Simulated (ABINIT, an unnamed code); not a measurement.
# Dysprosium (P6_3/mmc): electron-phonon coupling, part 4 of 6

Aim: phonons of metallic Dysprosium (P6_3/mmc) and how strongly they couple to the electrons.

ABINIT 10.8.3; DFT PBEsol, scalar-relativistic, plane waves, PseudoDojo norm-conserving, 4f in core pseudopotentials (the lanthanide files made for PBE).

So far. Step 7 (Dispersion): All branches are real along the path. Step 8 (Sums over the zone): At 300 K the heat capacity has reached 99 % of the Dulong-Petit value. The relaxed cell has a = 3.531, c = 5.546 Å (conventional setting).

### Step 10. Coupling on the Fermi surface

The double-delta sum over the Fermi surface is done by tetrahedra, which need no width.

File eph.abi:

```
# electron-phonon driver
optdriver 7
eph_task 1
getwfk_filepath "nscfo_WFK"
getddb_filepath "all_DDB"
getdvdb_filepath "all_DVDB"
ddb_ngqpt 3 3 2
eph_intmeth 2
eph_fsewin 0.15
symdynmat 0
dipdip 0
dipquad 0
quadquad 0
ph_ngqpt 12 12 12
ph_nqshift 1
ph_qshift 0.0 0.0 0.0
ph_intmeth 1
ph_smear 3.0 meV
ph_ndivsm 8
ph_nqpath 8
ph_qpath 
    0.0 0.0 0.0
    0.5 0.0 0.0
    0.33333333 0.33333333 0.0
    0.0 0.0 0.0
    0.0 0.0 0.5
    0.5 0.0 0.5
    0.33333333 0.33333333 0.5
    0.0 0.0 0.5
prtphdos 0

# basis, mesh and filling
ecut 19.0
ixc -116133
ngkpt 18 18 12
nshiftk 1
shiftk 0.0 0.0 0.0
istwfk *1
occopt 7
tsmear 0.01
nband 18
nstep 100
diemac 1000000.0
prtebands 0
prtgsr 0

# cell and atoms
acell 6.673470139 6.673470139 10.47974551
rprim 
    1.0 0.0 0.0
    -0.5 0.8660254038 0.0
    0.0 0.0 1.0
ntypat 1
znucl 66
natom 2
typat 1 1
xred 
    1/3 2/3 0.25
    2/3 1/3 0.75
pp_dirpath "./pseudo"
pseudos "Dy.upf"
```

On the command line:

```bash
$ mrgdv merge all_DVDB dfpt_gammao_POT1 dfpt_gammao_POT3 dfpt_qo_DS1_POT1 dfpt_qo_DS1_POT2 dfpt_qo_DS1_POT3 dfpt_qo_DS2_POT1 dfpt_qo_DS2_POT3 dfpt_qo_DS3_POT1 dfpt_qo_DS3_POT3 dfpt_qo_DS4_POT1 dfpt_qo_DS4_POT2 dfpt_qo_DS4_POT3 dfpt_qo_DS5_POT1 dfpt_qo_DS5_POT3
$ OMP_NUM_THREADS=1 mpirun -n 4 abinit eph.abi > eph.log
```

eph.abo, the main output file:

```text
[banners, grids, parts of the stress and lines that vanish by symmetry left out]
- input  file    -> eph.abi
- output file    -> eph.abo
- root for input  files -> ephi
- root for output files -> epho

 Symmetries : space group P6_3/m m c (#194); Bravais hP (primitive hexag.)
================================================================================
 Values of the parameters that define the memory need of the present run
     intxc =       0    ionmov =       0      iscf =       7    lmnmax =       7
     lnmax =       7     mgfft =      45  mpssoang =       4    mqgrid =    3001
     natom =       2  nloc_mem =       1    nspden =       1   nspinor =       1
    nsppol =       1      nsym =      24    n1xccc =    2501    ntypat =       1
    occopt =       7   xclevel =       2
-    mband =          18        mffmem =           1         mkmem =          65
       mpw =        1640          nfft =       40500          nkpt =         259
================================================================================
================================================================================

--------------------------------------------------------------------------------
------------- Echo of variables that govern the present computation ------------
--------------------------------------------------------------------------------
-
- outvars: echo of selected default values
-   iomode0 =  0 , fftalg0 =312 , wfoptalg0 =  0
-
- outvars: echo of global parameters not present in the input file
-  max_nthreads =    1
-
 -outvars: echo values of preprocessed input variables --------
            acell      6.6734701390E+00  6.6734701390E+00  1.0479745510E+01 Bohr
              amu      1.62500000E+02
        ddb_ngqpt        3    3    2
           dipdip           0
          dipquad           0
             ecut      1.90000000E+01 Hartree
       eph_fsewin      1.50000000E-01 Hartree
-          fftalg         312
           istwfk        1    0    0    0    0    0    0    0    0    1
                         0    0    0    0    0    0    0    0    0    0
                         0    0    0    0    0    0    0    0    0    0
                         0    0    0    0    0    0    0    0    0    0
                         0    0    0    0    0    0    0    0    0    0
                       outvar_i_n : Printing only first  50 k-points.
              ixc     -116133
              kpt      0.00000000E+00  0.00000000E+00  0.00000000E+00
                       5.55555556E-02  0.00000000E+00  0.00000000E+00
                       1.11111111E-01  0.00000000E+00  0.00000000E+00
                       1.66666667E-01  0.00000000E+00  0.00000000E+00
                       [...]
                       outvar_i_n : Printing only first  50 k-points.
         kptrlatt       18    0    0      0   18    0      0    0   12
          kptrlen      1.20122463E+02
P           mkmem          65
            natom           2
            nband          18
            ngfft          30      30      45
             nkpt         259
            nstep         100
             nsym          24
           ntypat           1
              occ      2.000000  2.000000  2.000000  2.000000  2.000000  2.000000
                       2.000000  2.000000  2.000000  2.000000  2.000000  0.000000
                       0.000000  0.000000  0.000000  0.000000  0.000000  0.000000
                       2.000000  2.000000  2.000000  2.000000  2.000000  2.000000
                       [...]
                       prtocc : prtvol=0, do not print more k-points.
           occopt           7
        optdriver           7
       ph_intmeth        1
        ph_ndivsm           8
         ph_ngqpt       12   12   12
        ph_nqpath           8
         ph_smear      1.10247967E-04 Hartree
        prtebands           0
           prtgsr           0
         prtphdos           0
         quadquad           0
            rprim      1.0000000000E+00  0.0000000000E+00  0.0000000000E+00
                      -5.0000000000E-01  8.6602540380E-01  0.0000000000E+00
                       0.0000000000E+00  0.0000000000E+00  1.0000000000E+00
          spgroup         194
        symdynmat        0
           symrel      1  0  0   0  1  0   0  0  1      -1  0  0   0 -1  0   0  0 -1
                       0  1  0   1  0  0   0  0  1       0 -1  0  -1  0  0   0  0 -1
                       1  1  0  -1  0  0   0  0  1      -1 -1  0   1  0  0   0  0 -1
                      -1  0  0   1  1  0   0  0  1       1  0  0  -1 -1  0   0  0 -1
                       [...]
            tnons      0.0000000  0.0000000  0.0000000     0.0000000  0.0000000  0.0000000
                       0.0000000  0.0000000  0.5000000     0.0000000  0.0000000  0.5000000
                       0.0000000  0.0000000  0.5000000     0.0000000  0.0000000  0.5000000
                       0.0000000  0.0000000  0.0000000     0.0000000  0.0000000  0.0000000
                       [...]
            typat      1  1
              wtk        0.00026    0.00154    0.00154    0.00154    0.00154    0.00154
                         0.00154    0.00154    0.00154    0.00077    0.00154    0.00309
                         0.00309    0.00309    0.00309    0.00309    0.00309    0.00309
                         0.00154    0.00309    0.00309    0.00309    0.00309    0.00309
                       [...]
                       outvars : Printing only first  50 k-points.
           xangst      9.1323005748E-17  2.0388826341E+00  1.3864106240E+00
                       1.7657241564E+00  1.0194413170E+00  4.1592318721E+00
            xcart      1.7257546986E-16  3.8529297812E+00  2.6199363775E+00
                       3.3367350695E+00  1.9264648906E+00  7.8598091325E+00
             xred      3.3333333333E-01  6.6666666667E-01  2.5000000000E-01
                       6.6666666667E-01  3.3333333333E-01  7.5000000000E-01
            znucl       66.00000

================================================================================

 chkinp: Checking input parameters for consistency.

================================================================================
== DATASET  1 ==================================================================
-   mpi_nproc: 4, omp_nthreads: 1 (-1 if OMP is not activated)

--- !DatasetInfo
iteration_state: {dtset: 1, }
dimensions: {natom: 2, nkpt: 259, mband: 18, nsppol: 1, nspinor: 1, nspden: 1, mpw: 1640, }
cutoff_energies: {ecut:  19.0, pawecutdg:  -1.0, }
electrons: {nelect:   2.20000000E+01, charge:   0.00000000E+00, occopt:   7.00000000E+00, tsmear:   1.00000000E-02, }
meta: {optdriver: 7, eph_task: 1, }
...

 mkfilename: getwfk from: nscfo_WFK

 mkfilename: getddb from: all_DDB

 mkfilename: getdvdb from: all_DVDB

- Reading GS states from WFK file: nscfo_WFK
- Reading DDB from file: all_DDB
- Reading DVDB from file: all_DVDB

  ==== Info on the Cryst% object ====
 Real(R)+Recip(G) space primitive vectors, cartesian coordinates (Bohr,Bohr^-1):
 R(1)=  6.6734701  0.0000000  0.0000000  G(1)=  0.1498471  0.0865143  0.0000000
 R(2)= -3.3367351  5.7793947  0.0000000  G(2)=  0.0000000  0.1730285  0.0000000
 R(3)=  0.0000000  0.0000000 10.4797455  G(3)=  0.0000000  0.0000000  0.0954222
 Unit cell volume ucvol=  4.0418930E+02 bohr^3
 Angles (23,13,12)=  9.00000000E+01  9.00000000E+01  1.20000000E+02 degrees
 Time-reversal symmetry is present
 Reduced atomic positions [iatom, xred, symbol]:
    1)    0.3333333  0.6666667  0.2500000  Dy
    2)    0.6666667  0.3333333  0.7500000  Dy

 DDB file with 6 blocks has been read.
- Cannot find dielectric tensor and Born effective charges in DDB file: all_DDB
 Values initialized with zeros.
- Cannot find quadrupole tensor in DDB file: all_DDB
 Values initialized with zeros.
       Homogeneous q point set in the B.Z.
 Grid q points  :       18
  1)   0.00000000E+00  0.00000000E+00  0.00000000E+00
  2)   3.33333333E-01  0.00000000E+00  0.00000000E+00
  3)  -3.33333333E-01  0.00000000E+00  0.00000000E+00
  4)   0.00000000E+00  3.33333333E-01  0.00000000E+00
  5)   3.33333333E-01  3.33333333E-01  0.00000000E+00
  6)  -3.33333333E-01  3.33333333E-01  0.00000000E+00
  7)   0.00000000E+00 -3.33333333E-01  0.00000000E+00
  8)   3.33333333E-01 -3.33333333E-01  0.00000000E+00
  9)  -3.33333333E-01 -3.33333333E-01  0.00000000E+00
 10)   0.00000000E+00  0.00000000E+00  5.00000000E-01
 11)   3.33333333E-01  0.00000000E+00  5.00000000E-01
 12)  -3.33333333E-01  0.00000000E+00  5.00000000E-01
 13)   0.00000000E+00  3.33333333E-01  5.00000000E-01
 14)   3.33333333E-01  3.33333333E-01  5.00000000E-01
 15)  -3.33333333E-01  3.33333333E-01  5.00000000E-01
 16)   0.00000000E+00 -3.33333333E-01  5.00000000E-01
 17)   3.33333333E-01 -3.33333333E-01  5.00000000E-01
 18)  -3.33333333E-01 -3.33333333E-01  5.00000000E-01

 The interatomic forces have been obtained

--- Pseudopotential description ------------------------------------------------
- pspini: atom type   1  psp file is ./pseudo/Dy.upf

   1.24310717E+03                                ecore*ucvol(ha*bohr**3)
--------------------------------------------------------------------------------

 Linear tetrahedron method.
 Mesh step:  10.0 (meV) with npts: 5924
 From emin: -44.2 to emax:  15.0 (eV)
 Number of k-points in the IBZ: 259
 Fermi level:   7.00764201E+00 (eV)
 Total electron DOS at Fermi level in states/eV:   3.51755154E+00
 Total number of electrons at eF:   22.0

- Writing electron DOS to file: epho_EDOS

 ==== Fermi surface info ====
 FS integration done with tetrahedron method
 Total number of k-points in the full mesh: 3888
 For spin: 1
    Number of BZ k-points close to the Fermi surface: 3888 [100.0 %]
    Maximum number of bands crossing the Fermi level: 10
    min band: 9
    Max band: 18

 q-point =    0.000000E+00    0.000000E+00    0.000000E+00
 Mode number    Frequency (Ha)  Linewidth (Ha)  Lambda(q,n)
    1        0.000000E+00    0.000000E+00    0.000000E+00
    2        0.000000E+00    0.000000E+00    0.000000E+00
    3        0.000000E+00    0.000000E+00    0.000000E+00
    4        2.837609E-04    1.958742E-05    8.089680E-01
    5        2.837609E-04    1.835744E-05    7.581691E-01
    6        4.944633E-04    2.622275E-05    3.566720E-01

 q-point =    3.333333E-01    0.000000E+00    0.000000E+00
 Mode number    Frequency (Ha)  Linewidth (Ha)  Lambda(q,n)
    1        2.239079E-04    2.952593E-06    1.958502E-01
    2        2.399586E-04    1.750176E-06    1.010806E-01
    3        3.902339E-04    1.161091E-05    2.535568E-01
    4        4.012279E-04    3.166880E-06    6.541968E-02
    5        4.311020E-04    1.466871E-05    2.624768E-01
    6        4.812634E-04    3.854211E-06    5.533868E-02

 q-point =    3.333333E-01    3.333333E-01    0.000000E+00
 Mode number    Frequency (Ha)  Linewidth (Ha)  Lambda(q,n)
    1        3.549142E-04    1.592162E-05    4.203388E-01
    2        3.549142E-04    1.546047E-05    4.081644E-01
[...]
q-point =    0.000000E+00    0.000000E+00    5.000000E-01
 Mode number    Frequency (Ha)  Linewidth (Ha)  Lambda(q,n)
[...]
q-point =    3.333333E-01    0.000000E+00    5.000000E-01
 Mode number    Frequency (Ha)  Linewidth (Ha)  Lambda(q,n)
[...]
6        4.692759E-04    4.085338E-06    6.169222E-02

 q-point =    3.333333E-01    3.333333E-01    5.000000E-01
 Mode number    Frequency (Ha)  Linewidth (Ha)  Lambda(q,n)
    1        2.027355E-04    7.796038E-06    6.307731E-01
    2        2.027355E-04    7.677674E-06    6.211963E-01
    3        4.499560E-04    4.959902E-06    8.146892E-02
    4        4.499560E-04    4.959904E-06    8.146895E-02
    5        4.749722E-04    6.395731E-06    9.427853E-02
    6        4.749722E-04    6.147273E-06    9.061605E-02

 lambda=   1.0186

== END DATASET(S) ==============================================================
================================================================================

 -outvars: echo values of variables after computation
            acell      6.6734701390E+00  6.6734701390E+00  1.0479745510E+01 Bohr
           etotal      0.0000000000E+00
            fcart      0.0000000000E+00  0.0000000000E+00  0.0000000000E+00
           strten      0.0000000000E+00  0.0000000000E+00  0.0000000000E+00
================================================================================
```

Hardware: 4 MPI ranks of Arm Neoverse V1, shared host.

Numbers from this step:

```
electron-phonon coupling constant                   : 1.019
density of states at the Fermi level                : 3.518 states/eV/cell
logarithmic mean frequency weighted by the coupling : 101.1 K
```

Couplings of single modes at the solved wavevectors; frequencies and widths converted from Hartree. Mode couplings:

| q (fractions) | mode | frequency (cm⁻¹) | lambda | linewidth (GHz) |
| --- | --- | --- | --- | --- |
| 0 0 0 | 4 | 62.3 | 0.809 | 128.9 |
| 0 0 0 | 5 | 62.3 | 0.7582 | 120.8 |
| 0 0 0 | 6 | 108.5 | 0.3567 | 172.5 |
| 0.3333 0 0 | 1 | 49.1 | 0.1959 | 19.43 |
| 0.3333 0 0 | 2 | 52.7 | 0.1011 | 11.52 |
| 0.3333 0 0 | 3 | 85.6 | 0.2536 | 76.4 |
| 0.3333 0 0 | 4 | 88.1 | 0.0654 | 20.84 |
| 0.3333 0 0 | 5 | 94.6 | 0.2625 | 96.52 |
| 0.3333 0 0 | 6 | 105.6 | 0.0553 | 25.36 |
| 0.3333 0.3333 0 | 1 | 77.9 | 0.4203 | 104.8 |
| 0.3333 0.3333 0 | 2 | 77.9 | 0.4082 | 101.7 |
| 0.3333 0.3333 0 | 3 | 78.1 | 0.1739 | 43.58 |
| 0.3333 0.3333 0 | 4 | 78.1 | 0.1755 | 43.99 |
| 0.3333 0.3333 0 | 5 | 95 | 0.0356 | 13.19 |
| 0.3333 0.3333 0 | 6 | 105 | 0.2534 | 114.8 |
| 0 0 0.5 | 1 | 46.1 | 0.0572 | 4.98 |
| 0 0 0.5 | 2 | 46.1 | 0.0602 | 5.24 |
| 0 0 0.5 | 3 | 46.1 | 0.0584 | 5.09 |
| 0 0 0.5 | 4 | 46.1 | 0.0585 | 5.1 |
| 0 0 0.5 | 5 | 83.6 | 0.0931 | 26.73 |
| 0 0 0.5 | 6 | 83.6 | 0.0931 | 26.73 |
| 0.3333 0 0.5 | 1 | 65.4 | 0.1692 | 29.76 |
| 0.3333 0 0.5 | 2 | 65.4 | 0.1692 | 29.76 |
| 0.3333 0 0.5 | 3 | 69.3 | 0.1236 | 24.35 |
| 0.3333 0 0.5 | 4 | 69.3 | 0.1236 | 24.36 |
| 0.3333 0 0.5 | 5 | 103 | 0.0617 | 26.88 |
| 0.3333 0 0.5 | 6 | 103 | 0.0617 | 26.88 |
| 0.3333 0.3333 0.5 | 1 | 44.5 | 0.6308 | 51.3 |
| 0.3333 0.3333 0.5 | 2 | 44.5 | 0.6212 | 50.52 |
| 0.3333 0.3333 0.5 | 3 | 98.8 | 0.0815 | 32.63 |
| 0.3333 0.3333 0.5 | 4 | 98.8 | 0.0815 | 32.63 |
| 0.3333 0.3333 0.5 | 5 | 104.2 | 0.0943 | 42.08 |
| 0.3333 0.3333 0.5 | 6 | 104.2 | 0.0906 | 40.45 |

The run also writes an interpolated α²F; it is smeared by 3 meV, which distorts soft spectra, and is not used here.

λ sums to 1.0 on the q mesh, where the acoustic modes at Γ count as zero; the strongest single coupling, 0.81, is that of mode 4 at q = (0 0 0) (the Gaussian sums give totals of 0.88 and 0.66), a spike that the Gaussian sums don't show.

[end of part 4 of 6]

[Host names and launcher messages were left out of these logs when they were recorded.]

[Logs are printed without paths, hosts, clocks, repeated set-up lines and the standing remarks that a program may print on its own settings, such as how far it seeks lower states.]

[Hosts, paths, dates, database ids (printed as entryN), source tags and the programs' standing remarks are cut or masked in the printed files.]
